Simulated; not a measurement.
# Charge state +2 of V_O (site 1) in LiLaO2 (P2_1/c)

Aim: the structure, spin and electronic states of V_O (site 1) in LiLaO2 (P2_1/c) with charge +2. The model is a cell of 64 host atoms with 1 O taken out.

Main program and level: unnamed code; plane-wave PAW DFT, PBEsol; relaxation and single points of a defect supercell at fixed charge in a uniform background.

## (1) Set-up

The cell holds 63 atoms: 16 Li, 16 La and 31 O. Its edges and angles: a = 10.981 Å, b = 9.563 Å, c = 10.981 Å, α = 111.2°, β = 111.8°, γ = 111.1°. It derives from LiLaO2 (space group P2_1/c). Nearest the centre at fractional (0.417, 0.315, 0.529): Li1 at 1.91 Å, Li7 at 1.99 Å, La23 at 2.41 Å, La25 at 2.45 Å, La17 at 2.50 Å, Li12 at 2.87 Å, O40 at 3.02 Å, O42 at 3.11 Å. The cell carries charge +2.

Screening for the image-charge correction: ε∞ = (4.50, 4.58, 4.51), ε0 = principal values (19.87, 20.07, 24.42), from a response run on this crystal (DFPT, PBEsol) at that run's own cell.

The cell's shortest repeat is 9.6 Å.

## (2) Relaxation, PBEsol

Each atom starts 0.05 Å or so off its site in a random direction. Forces are taken at one point at (¼, ¼, ¼). The cell holds 2 electrons fewer than the neutral one, with a uniform background that keeps it neutral on the whole.

Input file qp2.relax/input.yaml:

```yaml
crystal:
  lattice:
    - [-7.10172383, 6.15869257, 5.67639954]
    - [4.55785073, -6.15869257, 5.72242795]
    - [7.10172383, 6.15869257, -5.67639954]
  atoms:
    - { symbol: Li, position: [0.33570452, 0.3238903, 0.34722589] }
    - { symbol: Li, position: [0.33570452, 0.8238903, 0.84722589] }
    - { symbol: Li, position: [0.83570452, 0.3238903, 0.84722589] }
    - { symbol: Li, position: [0.83570452, 0.8238903, 0.34722589] }
    - { symbol: Li, position: [0.02333559, 0.4261097, 0.26181421] }
    - { symbol: Li, position: [0.02333559, 0.9261097, 0.76181421] }
    - { symbol: Li, position: [0.52333559, 0.4261097, 0.76181421] }
    - { symbol: Li, position: [0.52333559, 0.9261097, 0.26181421] }
    - { symbol: Li, position: [0.16429548, 0.1761097, 0.65277411] }
    - { symbol: Li, position: [0.16429548, 0.6761097, 0.15277411] }
    - { symbol: Li, position: [0.66429548, 0.1761097, 0.15277411] }
    - { symbol: Li, position: [0.66429548, 0.6761097, 0.65277411] }
    - { symbol: Li, position: [0.47666441, 0.0738903, 0.73818579] }
    - { symbol: Li, position: [0.47666441, 0.5738903, 0.23818579] }
    - { symbol: Li, position: [0.97666441, 0.0738903, 0.23818579] }
    - { symbol: Li, position: [0.97666441, 0.5738903, 0.73818579] }
    - { symbol: La, position: [0.31346854, 0.49787746, 0.61403179] }
    - { symbol: La, position: [0.31346854, 0.99787746, 0.11403179] }
    - { symbol: La, position: [0.81346854, 0.49787746, 0.11403179] }
    - { symbol: La, position: [0.81346854, 0.99787746, 0.61403179] }
    - { symbol: La, position: [0.11615433, 0.25212254, 0.06559107] }
    - { symbol: La, position: [0.11615433, 0.75212254, 0.56559107] }
    - { symbol: La, position: [0.61615433, 0.25212254, 0.56559107] }
    - { symbol: La, position: [0.61615433, 0.75212254, 0.06559107] }
    - { symbol: La, position: [0.18653146, 0.00212254, 0.38596821] }
    - { symbol: La, position: [0.18653146, 0.50212254, 0.88596821] }
    - { symbol: La, position: [0.68653146, 0.00212254, 0.88596821] }
    - { symbol: La, position: [0.68653146, 0.50212254, 0.38596821] }
    - { symbol: La, position: [0.38384567, 0.24787746, 0.93440893] }
    - { symbol: La, position: [0.38384567, 0.74787746, 0.43440893] }
    - { symbol: La, position: [0.88384567, 0.24787746, 0.43440893] }
    - { symbol: La, position: [0.88384567, 0.74787746, 0.93440893] }
    - { symbol: O, position: [0.12729314, 0.05250471, 0.16469353] }
    - { symbol: O, position: [0.12729314, 0.55250471, 0.66469353] }
    - { symbol: O, position: [0.62729314, 0.05250471, 0.66469353] }
    - { symbol: O, position: [0.62729314, 0.55250471, 0.16469353] }
    - { symbol: O, position: [0.11218881, 0.19749529, 0.82478842] }
    - { symbol: O, position: [0.11218881, 0.69749529, 0.32478842] }
    - { symbol: O, position: [0.61218881, 0.19749529, 0.32478842] }
    - { symbol: O, position: [0.61218881, 0.69749529, 0.82478842] }
    - { symbol: O, position: [0.37270686, 0.44749529, 0.83530647] }
    - { symbol: O, position: [0.37270686, 0.94749529, 0.33530647] }
    - { symbol: O, position: [0.87270686, 0.44749529, 0.33530647] }
    - { symbol: O, position: [0.87270686, 0.94749529, 0.83530647] }
    - { symbol: O, position: [0.38781119, 0.30250471, 0.17521158] }
    - { symbol: O, position: [0.38781119, 0.80250471, 0.67521158] }
    - { symbol: O, position: [0.88781119, 0.30250471, 0.67521158] }
    - { symbol: O, position: [0.88781119, 0.80250471, 0.17521158] }
    - { symbol: O, position: [0.08328271, 0.18499896, 0.47130777] }
    - { symbol: O, position: [0.08328271, 0.68499896, 0.97130777] }
    - { symbol: O, position: [0.58328271, 0.18499896, 0.97130777] }
    - { symbol: O, position: [0.58328271, 0.68499896, 0.47130777] }
    - { symbol: O, position: [0.28630881, 0.06500104, 0.64828375] }
    - { symbol: O, position: [0.28630881, 0.56500104, 0.14828375] }
    - { symbol: O, position: [0.78630881, 0.06500104, 0.14828375] }
    - { symbol: O, position: [0.78630881, 0.56500104, 0.64828375] }
    - { symbol: O, position: [0.41671729, 0.31500104, 0.52869223] }
    - { symbol: O, position: [0.41671729, 0.81500104, 0.02869223] }
    - { symbol: O, position: [0.91671729, 0.31500104, 0.02869223] }
    - { symbol: O, position: [0.91671729, 0.81500104, 0.52869223] }
    - { symbol: O, position: [0.21369119, 0.43499896, 0.35171625] }
    - { symbol: O, position: [0.21369119, 0.93499896, 0.85171625] }
    - { symbol: O, position: [0.71369119, 0.43499896, 0.85171625] }
    - { symbol: O, position: [0.71369119, 0.93499896, 0.35171625] }
  supercell: [1, 1, 1]
  defects: [{ vacancy: 56 }]
total_charge: 2
basis:
  ecutwfc: 420
  xc_grid: 2
hamiltonian:
  xc: pbesol
kpoints:
  mp_grid: { grid: [1, 1, 1], shift: [0.25, 0.25, 0.25] }
scf:
  occupations: { method: fixed }
  max_iter: 100
output:
  forces: true
  charged_corrections:
    epsilon: [4.5, 4.58, 4.51]
    static_epsilon: [[20.94, 0.0, 1.74], [0.0, 19.87, 0.0], [1.74, 0.0, 23.55]]
relax:
  f_tol: 0.02
  max_steps: 80
  random_displacement: { amplitude: 0.05, seed: 8487 }
checkpoint:
  write: "../qp2.relax.run"
  compress: false
  write_wavefunctions: true
  write_every: 100000
```

Run with:

```console
$ dft run input.yaml --threads 4 --pin off --max-ram 7536MiB --backend cpu --events-out ev --progress --plain --runs-dir out
```

Numbers of over 12 decimals in the logs are rounded to 6 here.

The log of the run:

```text
[... repeated set-up lines and file paths are left out, and long positions are rounded to six places ...]
Engine: dft, aarch64-unknown-linux-gnu
Pseudopotentials: kind: paw
Pseudopotential: Li, paw, valence charge 3, recommended cutoff 420 eV (normal), Li.paw
Pseudopotential: La, paw, valence charge 11, recommended cutoff 420 eV (normal), La.paw
Pseudopotential: O, paw, valence charge 6, recommended cutoff 420 eV (normal), O.paw
Functional definition: PBEsol
  exchange = pbesol_x
  correlation = pbesol_c
Crystal: 63 atoms, lattice volume = 819.245 Å³
Basis set: ecut = 420 eV, 16015 PW (Γ), exchange–correlation on 150×128×150 points (8 copies of the dense FFT grid, shifted against one another)
Bands: 267, of which v1, the nominal top of the filled ones, is band 204 counted from 1 (203 counted from 0)
Symmetry: 1 space group operations
k-points: 1
Non-local potential: Li, projectors of the file, l = 0: 3, l = 1: 2, l = 2: 1
Non-local potential: La, projectors of the file, l = 0: 3, l = 1: 2, l = 2: 2, l = 3: 3
Non-local potential: O, projectors of the file, l = 0: 2, l = 1: 2, l = 2: 1
PAW form: soft (Blöchl's): semilocal exchange-correlation on the pseudo side does not see the compensation charge
PAW frozen core: La, regenerated for the run's functional, and the local potential with it (the file was generated under x = pbe(κ = 0.804, μ = 0.219515), c = pbe(β = 0.066725))
PAW frozen core: O, regenerated for the run's functional, and the local potential with it (the file was generated under x = pbe(κ = 0.804, μ = 0.219515), c = pbe(β = 0.066725))
PAW one-centre angular grid: Li, 110 points (default); XC on 64 Gauss nodes
PAW one-centre angular grid: La, 590 points (default); XC on 64 Gauss nodes
PAW one-centre angular grid: O, 110 points (default); XC on 64 Gauss nodes
Initial density: superposition of atomic densities (neutral atoms scaled as one to the charged cell's electrons: chi_scale 0, normalization atom), corrected by the library's trained network
Initial wavefunctions: pseudopotential atomic-orbital guess
Functional: x = pbesol(κ = 0.804, μ = 0.123457), c = pbesol(β = 0.046)
SCF iter   1: F=—  HF=-119332.917448 eV  |F-HF|=—  |Δ(HF+E_count)|=         —  Δρ=9.86e-3  dr2=5.03e0  ethr=1.77e-3  ⟨swp⟩=5.0  Hψ=807  notcnv=0  defer=60
preconditioner: auto → Resta (q_TF=auto, 2.429 Å⁻¹)  ε∞=5.0  [insulator: Δε(μ)=2.337 eV  Ē_g=12.072 eV  n_scr=194 (ndim 8)  ℏωp=24.1 eV  f_vac=0.000  ε∞_Penn≈5.0]
SCF iter   2: F=—  HF=-119331.895601 eV  |F-HF|=—  |Δ(HF+E_count)|=    1.02e0  Δρ=6.38e-3  dr2=1.83e0  ethr=1.23e-3  ⟨swp⟩=4.0  Hψ=288  notcnv=0  defer=61
SCF iter   3: F=—  HF=-119331.445305 eV  |F-HF|=—  |Δ(HF+E_count)|=   4.50e-1  Δρ=5.45e-3  dr2=2.60e-1  ethr=4.50e-4  ⟨swp⟩=4.0  Hψ=424  notcnv=0  defer=61
SCF iter   4: F=—  HF=-119331.399765 eV  |F-HF|=—  |Δ(HF+E_count)|=   4.55e-2  Δρ=2.34e-3  dr2=4.69e-2  ethr=6.38e-5  ⟨swp⟩=3.0  Hψ=448  notcnv=0  defer=61
SCF iter   5: F=—  HF=-119331.392964 eV  |F-HF|=—  |Δ(HF+E_count)|=   6.80e-3  Δρ=8.17e-4  dr2=9.69e-3  ethr=1.15e-5  ⟨swp⟩=3.0  Hψ=304  notcnv=0  defer=61
SCF iter   6: F=—  HF=-119331.392316 eV  |F-HF|=—  |Δ(HF+E_count)|=   6.48e-4  Δρ=5.34e-4  dr2=3.38e-3  ethr=2.38e-6  ⟨swp⟩=2.0  Hψ=414  notcnv=0  defer=61
SCF iter   7: F=—  HF=-119331.391894 eV  |F-HF|=—  |Δ(HF+E_count)|=   4.22e-4  Δρ=1.14e-4  dr2=9.50e-5  ethr=8.29e-7  ⟨swp⟩=2.0  Hψ=372  notcnv=0  defer=61
SCF iter   8: F=—  HF=-119331.391920 eV  |F-HF|=—  |Δ(HF+E_count)|=   2.60e-5  Δρ=6.12e-5  dr2=3.13e-5  ethr=2.33e-8  ⟨swp⟩=2.0  Hψ=412  notcnv=0  defer=61
SCF iter   9: F=-119331.391914 eV  HF=-119331.391917 eV  |F-HF|=2.14e-6  |Δ(HF+E_count)|=   3.56e-6  Δρ=2.07e-5  dr2=4.48e-6  ethr=2.45e-9  ⟨swp⟩=2.0  Hψ=904  notcnv=0
SCF 1 converged in 9 iterations: F = -119331.391914 eV  dr2 = 4.48e-6
  greatest PAW one-centre occupation: 1.000 electrons in one spin orbital (limit 2), on the Li atom at site 12 (counted from 0), in its partial waves of l = 0
relax step   1: F+E_penalty+E_count = -119331.39191445 eV  Δ(F+E_penalty+E_count) = +0.000e0 eV  max|allowed force component| = 2.815e0 eV/Å  Δτ_max = 0.0000 Å  (9 SCF iters, dr2 threshold 1.00e-5 eV, accepted)
[... the SCF cycles and remarks between the steps are left out from here to the last step ...]
relax step   2: F+E_penalty+E_count = -119333.68254091 eV  Δ(F+E_penalty+E_count) = -2.291e0 eV  max|allowed force component| = 9.163e-1 eV/Å  Δτ_max = 0.1950 Å  (7 SCF iters, dr2 threshold 1.00e-4 eV, accepted)
relax step   3: F+E_penalty+E_count = -119334.09742426 eV  Δ(F+E_penalty+E_count) = -4.149e-1 eV  max|allowed force component| = 4.456e-1 eV/Å  Δτ_max = 0.2000 Å  (7 SCF iters, dr2 threshold 5.25e-5 eV, accepted)
relax step   4: F+E_penalty+E_count = -119334.25053587 eV  Δ(F+E_penalty+E_count) = -1.531e-1 eV  max|allowed force component| = 1.479e-1 eV/Å  Δτ_max = 0.1040 Å  (6 SCF iters, dr2 threshold 2.10e-5 eV, accepted)
relax step   5: F+E_penalty+E_count = -119334.30656590 eV  Δ(F+E_penalty+E_count) = -5.603e-2 eV  max|allowed force component| = 1.623e-1 eV/Å  Δτ_max = 0.1334 Å  (7 SCF iters, dr2 threshold 2.41e-6 eV, accepted)
relax step   6: F+E_penalty+E_count = -119334.38397836 eV  Δ(F+E_penalty+E_count) = -7.741e-2 eV  max|allowed force component| = 3.187e-1 eV/Å  Δτ_max = 0.1922 Å  (7 SCF iters, dr2 threshold 2.90e-6 eV, accepted)
relax step   7: F+E_penalty+E_count = -119334.46397446 eV  Δ(F+E_penalty+E_count) = -8.000e-2 eV  max|allowed force component| = 2.451e-1 eV/Å  Δτ_max = 0.1952 Å  (6 SCF iters, dr2 threshold 1.00e-4 eV, accepted)
relax step   8: F+E_penalty+E_count = -119334.47624420 eV  Δ(F+E_penalty+E_count) = -1.227e-2 eV  max|allowed force component| = 5.905e-1 eV/Å  Δτ_max = 0.1956 Å  (6 SCF iters, dr2 threshold 3.55e-5 eV, accepted)
relax step   9: F+E_penalty+E_count = -119334.56438501 eV  Δ(F+E_penalty+E_count) = -8.814e-2 eV  max|allowed force component| = 7.984e-2 eV/Å  Δτ_max = 0.2000 Å  (6 SCF iters, dr2 threshold 1.00e-4 eV, accepted)
relax step  10: F+E_penalty+E_count = -119334.58142222 eV  Δ(F+E_penalty+E_count) = -1.704e-2 eV  max|allowed force component| = 3.910e-2 eV/Å  Δτ_max = 0.2000 Å  (8 SCF iters, accepted)
relax step  11: F+E_penalty+E_count = -119334.57944091 eV  Δ(F+E_penalty+E_count) = +1.981e-3 eV  max|allowed force component| = 9.584e-2 eV/Å  Δτ_max = 0.0177 Å  (7 SCF iters, rejected (line search))
SCF iter   1: F=—  HF=-119334.584898 eV  |F-HF|=—  |Δ(HF+E_count)|=         —  Δρ=7.55e-4  dr2=4.47e-3  ethr=9.50e-6  ⟨swp⟩=5.0  Hψ=509  notcnv=0  defer=61
SCF iter   2: F=—  HF=-119334.584101 eV  |F-HF|=—  |Δ(HF+E_count)|=   7.96e-4  Δρ=3.69e-4  dr2=9.65e-4  ethr=1.10e-6  ⟨swp⟩=3.0  Hψ=434  notcnv=0  defer=61
SCF iter   3: F=—  HF=-119334.583975 eV  |F-HF|=—  |Δ(HF+E_count)|=   1.26e-4  Δρ=2.03e-4  dr2=3.30e-4  ethr=2.37e-7  ⟨swp⟩=2.0  Hψ=384  notcnv=0  defer=60
SCF iter   4: F=—  HF=-119334.583905 eV  |F-HF|=—  |Δ(HF+E_count)|=   7.07e-5  Δρ=4.17e-5  dr2=1.81e-5  ethr=8.09e-8  ⟨swp⟩=2.0  Hψ=306  notcnv=0  defer=54
SCF iter   5: F=—  HF=-119334.583979 eV  |F-HF|=—  |Δ(HF+E_count)|=   7.45e-5  Δρ=1.63e-5  dr2=2.13e-6  ethr=4.43e-9  ⟨swp⟩=2.0  Hψ=417  notcnv=0  defer=54
SCF iter   6: F=—  HF=-119334.583979 eV  |F-HF|=—  |Δ(HF+E_count)|=   1.39e-7  Δρ=8.57e-6  dr2=5.39e-7  ethr=5.22e-10  ⟨swp⟩=2.0  Hψ=369  notcnv=0  defer=54
SCF iter   7: F=-119334.583979 eV  HF=-119334.583979 eV  |F-HF|=3.16e-9  |Δ(HF+E_count)|=   9.02e-9  Δρ=2.33e-6  dr2=4.98e-8  ethr=2.45e-11  ⟨swp⟩=3.0  Hψ=837  notcnv=0
SCF 12 converged in 7 iterations: F = -119334.583979 eV  dr2 = 4.98e-8
relax step  12: F+E_penalty+E_count = -119334.58397907 eV  Δ(F+E_penalty+E_count) = -2.557e-3 eV  max|allowed force component| = 1.800e-2 eV/Å  Δτ_max = 0.0086 Å  (7 SCF iters, accepted)
NSCF: frozen V_eff on 1 k-points
the band table was solved once a step of the walk had ended and its energy, with any forces and stress, was formed, with the checks that follow a solve (1387 applications of the Hamiltonian). They found nothing against the state; [...]
SCF converged after 7 iterations
Free energy (F): -119334.583979 eV
Harris-Foulkes:  -119334.583979 eV  (|F-HF|=3.16e-9)
Internal energy: -119334.583979 eV  (E = F + TS)
E sigma→0 (E₀):  -119334.583979 eV
Fermi energy:    8.490762 eV
--- Per-component energies (eV) ---
  E_band       = -1314.784208
  E_kinetic    = 8869.454184
  E_local      = -16361.683681  (includes V_loc(G=0)·N_el)
  E_nonlocal   = 2530.836088
  E_hartree    = 5748.253755
  E_xc         = -4669.051004
  E_vxc        = -5510.461938  (∫ρ·V_xc dr)
  E_paw        = -90299.591831  (= ΣΔE_a)
  E_vpaw       = -2339.512371  (= ΣTr[D̂ρ^β])
  E_aug_tail   = 0.075026  (compensation charges beyond the density's cutoff)
  E_ewald      = -25156.682592
  E_core_change = 3.806076  (= ΣΔE_core)
  E_smearing   = -0.000000  (= −TS)
  E_closure    = 0.000000  (closes the sum)
  E_deformation_potential = 41.003000  (in the stress; not in F)
  Σ components = -119334.583979   (vs F -119334.583979, Δ=0.00e0)
--- Forces (eV/Å), atoms counted from 1 ---
  atom   1  Li     0.00297542    -0.00450429     0.00917243
  atom   2  Li    -0.00048133    -0.00173707     0.00438880
  [... 4 atoms left out ...]
  atom   7  Li    -0.00630170    -0.00316395    -0.01125815
  [... 4 atoms left out ...]
  atom  12  Li    -0.00209412     0.00275987    -0.00331821
  [... 4 atoms left out ...]
  atom  17  La    -0.00303366     0.00849030     0.00330367
  [... 5 atoms left out ...]
  atom  23  La     0.00472876    -0.00387969     0.00988561
  [... 1 atom left out ...]
  atom  25  La    -0.00598357    -0.00256344     0.00311570
  [... 7 atoms left out ...]
  atom  33  O      0.00037413     0.00417565    -0.00315922
  [... 6 atoms left out ...]
  atom  40  O      0.00424118    -0.00804523     0.00037608
  [... 1 atom left out ...]
  atom  42  O      0.00374250     0.00558104     0.00541678
  [... 6 atoms left out ...]
  atom  49  O      0.00295097    -0.00287483    -0.00333527
  [... 14 atoms left out ...]
  max |Σ_I F_I| component: 7.22e-5 eV/Å
--- Charged-cell corrections in eV (Makov–Payne, q = +2.000 e, ε = [[20.940, 0.000, 1.740], [0.000, 19.870, 0.000], [1.740, 0.000, 23.550]]) ---
  F (periodic)     = -119334.583979  (uncorrected; the corrections below are reported, never added to it)
  E_corr1          = +0.413392  (monopole, q²α_M/2ε̄L, of the cell on which ε is isotropic)
  F Makov-Payne    = -119334.170587  (F + E_corr1; no measured alignment; for a localised charge, not one spread in a band: unchecked)
  no potential alignment in this run, which stands beside a crystal: run the host's input off dft write-host-input, and read the two finished runs by dft place-levels (neither reads a slab, a wire or a sheet, whose cell leaves a vacuum)
--- Band table (eV) ---
  k-point 0: bands = ["-34.4497", "-34.1465", "-34.0918", "-34.0725", [... 259 left out ...] "13.9616", "13.9681", "13.9775", "13.9866"]
--- Relaxed structure (12 steps of the walk, 11 accepted, 0 SCFs on fresh bases) ---
  F+E_penalty+E_count = -119334.58397907 eV   max|allowed force component| = 1.800e-2 eV/Å
  atoms:
    - { symbol: Li, position: [0.395170, 0.438293, 0.359189] }
    - { symbol: Li, position: [0.360502, 0.865644, 0.865818] }
    [... 4 atoms left out ...]
    - { symbol: Li, position: [0.519869, 0.426098, 0.786536] }
    [... 4 atoms left out ...]
    - { symbol: Li, position: [0.678453, 0.691852, 0.658187] }
    [... 4 atoms left out ...]
    - { symbol: La, position: [0.309752, 0.514715, 0.619883] }
    [... 5 atoms left out ...]
    - { symbol: La, position: [0.633401, 0.250790, 0.572983] }
    [... 1 atom left out ...]
    - { symbol: La, position: [0.160259, -0.026401, 0.367484] }
    [... 7 atoms left out ...]
    - { symbol: O, position: [0.113007, 0.034879, 0.157172] }
    [... 6 atoms left out ...]
    - { symbol: O, position: [0.598308, 0.673819, 0.803265] }
    [... 1 atom left out ...]
    - { symbol: O, position: [0.377117, 0.980629, 0.357227] }
    [... 6 atoms left out ...]
    - { symbol: O, position: [0.095981, 0.194329, 0.468683] }
    [... 14 atoms left out ...]
```

Wall time 1.7 min (4 threads of Arm Neoverse V2, shared host); peak memory 1.6 GiB; 6.5 min of CPU time.

Relaxation path:

| step | energy less that of the first step (eV) | largest force component (eV/Å) |
| --- | --- | --- |
| 1 | 0.0000 | 2.8154 |
| 2 | -2.2906 | 0.9163 |
| 3 | -2.7055 | 0.4456 |
| 4 | -2.8586 | 0.1479 |
| 5 | -2.9147 | 0.1623 |
| 6 | -2.9921 | 0.3187 |
| 7 | -3.0721 | 0.2451 |
| 8 | -3.0843 | 0.5905 |
| 9 | -3.1725 | 0.0798 |
| 10 | -3.1895 | 0.0391 |
| 11 | -3.1875 | 0.0958 |
| 12 | -3.1921 | 0.0180 |

Relaxation step 11 was tried and not accepted.

The atoms that moved most (Å, from the sites as typed, ahead of the random displacement, the mean shift of all atoms taken out):

| atom | dx | dy | dz | length |
| --- | --- | --- | --- | --- |
| Li1 | 0.185 | -0.262 | 0.928 | 0.981 |
| Li10 | -0.182 | -0.050 | -0.567 | 0.598 |
| Li2 | 0.147 | 0.013 | 0.277 | 0.314 |
| O42 | 0.276 | -0.039 | 0.093 | 0.294 |
| Li14 | 0.071 | -0.037 | 0.283 | 0.294 |
| Li7 | 0.201 | 0.133 | -0.157 | 0.288 |
| Li15 | 0.031 | -0.035 | 0.282 | 0.286 |
| Li11 | -0.082 | 0.008 | -0.257 | 0.270 |

The largest force component ends at 0.0180 eV/Å, within the tolerance of 0.02 eV/Å. The energy fell by 3.19 eV, counted from the randomly displaced start.

Neighbours of the ideal centre at the end:

| atom | distance (Å) |
| --- | --- |
| Li7 | 2.237 |
| Li1 | 2.525 |
| La23 | 2.586 |
| La17 | 2.671 |
| La25 | 2.686 |
| O40 | 2.821 |
| O42 | 2.826 |
| O49 | 2.995 |
| Li12 | 3.011 |

(Part 1 of 2 ends here.)

[Logs are printed without paths, hosts, clocks, repeated set-up lines and the standing remarks that a program may print on its own settings, such as how far it seeks lower states.]

[Hosts, paths, dates, database ids (printed as entryN), source tags and the programs' standing remarks are cut or masked in the printed files.]

[A defect's name tells the site on which it was built; relaxed atoms can leave that site.]

[For some hosts the program warned that the k-mesh of the response run may be too coarse for force constants and the static dielectric constant; such warnings are not shown here.]
